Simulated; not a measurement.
## LuSe (Fm-3m): vibrational entropy S against temperature, fitted and tested on a withheld row

System: LuSe (Fm-3m), 1 Lu and 1 Se in the cell. Cell as run: a = 3.925, b = 3.925, c = 3.925 Å, angles 60.0, 60.0, 60.0°, 2 atoms. From the study “Lattice dynamics of LuSe (Fm-3m)”.

Method: DFT PBEsol, scalar-relativistic, plane waves, PAW; PAW set soft_1. Settings shared by all rows: cutoff 420 eV, 16×16×16 k-mesh, 4×4×4 q-mesh, Methfessel-Paxton occupations, smearing width 0.2 eV, PAW set soft 1. The phonon runs are without spin polarisation, although the cell has an odd electron count. Spin-orbit coupling is left out, which can matter for the heavy elements here. These are harmonic frequencies at zero temperature: anharmonic shifts, linewidths and thermal expansion are left out.

Harmonic thermodynamic functions per atom, from the density of states. Interpolated from a 4×4×4 q mesh.

Results; the value marked ? is withheld:

| temperature (K) | vibrational entropy S (J/mol-atom/K) |
| --- | --- |
| 0 | 0.00 |
| 50 | 7.97 |
| 100 | 18.39 |
| 200 | 33.07 |
| 300 | 42.63 |
| 400 | 49.61 |
| 500 | 55.08 |
| 600 | 59.58 |
| 700 | ? |
| 800 | 66.70 |
| 900 | 69.62 |
| 1000 | 72.24 |

Q: Fit the rows given and predict the vibrational entropy S at temperature = 700 K.

**Law.** At high temperature the harmonic entropy is S = 3R [ln(T/θ₀) + 1] + b/T², with kθ₀ the geometric mean of ħω, so S − 3R ln T is a straight line in 1/T² (3R = 24.943 J/(mol K), T in K). Only rows from 300 K up are used. In symbols, S − 3R ln T = c0 + c1 (10⁴/T²), with vibrational entropy S in J/mol-atom/K.

**Fit.** Least squares on 7 rows: the means are 0.0399084 for 10⁴/T² and -99.9355 for S − 3R ln T; the sums about the means are Sxx = 0.00797109 and Sxy = 0.0332512. So c1 = Sxy/Sxx = 4.1715 and c0 = -99.9355 − c1 × 0.0399084 = -100.102.

| temperature (K) | 10⁴/T² | S − 3R ln T | computed | fit | computed − fit |
| --- | --- | --- | --- | --- | --- |
| 300 | 0.11111 | -99.6417 | 42.63 | 42.633 | -0.003 |
| 400 | 0.0625 | -99.8375 | 49.61 | 49.606 | 0.004 |
| 500 | 0.04 | -99.9335 | 55.08 | 55.078 | 0.002 |
| 600 | 0.027778 | -99.9812 | 59.58 | 59.575 | 0.005 |
| 800 | 0.015625 | -100.0369 | 66.70 | 66.700 | 0.000 |
| 900 | 0.012346 | -100.0549 | 69.62 | 69.624 | -0.004 |
| 1000 | 0.01 | -100.0629 | 72.24 | 72.243 | -0.003 |

The intercept is 3R (1 − ln θ₀), so θ₀ = exp(1 − c0/3R) = 150 K, or 105 cm⁻¹.

**Prediction.** At temperature = 700 K, 10⁴/T² = 0.020408, the fit gives S − 3R ln T = -100.0169, so the law predicts 63.389 J/mol-atom/K. The computed value is 63.39 J/mol-atom/K, within one unit of its last digit of the prediction. The row lies between fitted rows, so this is an interpolation.

Measured cost: 19 min on 4 threads of Intel Xeon 6975P-C (Granite Rapids), shared host (DFPT phonons, PBEsol, LuSe, 2 atoms, k-mesh 16×16×16, cutoff 420 eV, q-mesh 4×4×4).

[Hosts, paths, dates, database ids (printed as entryN), source tags and the programs' standing remarks are cut or masked in the printed files.]
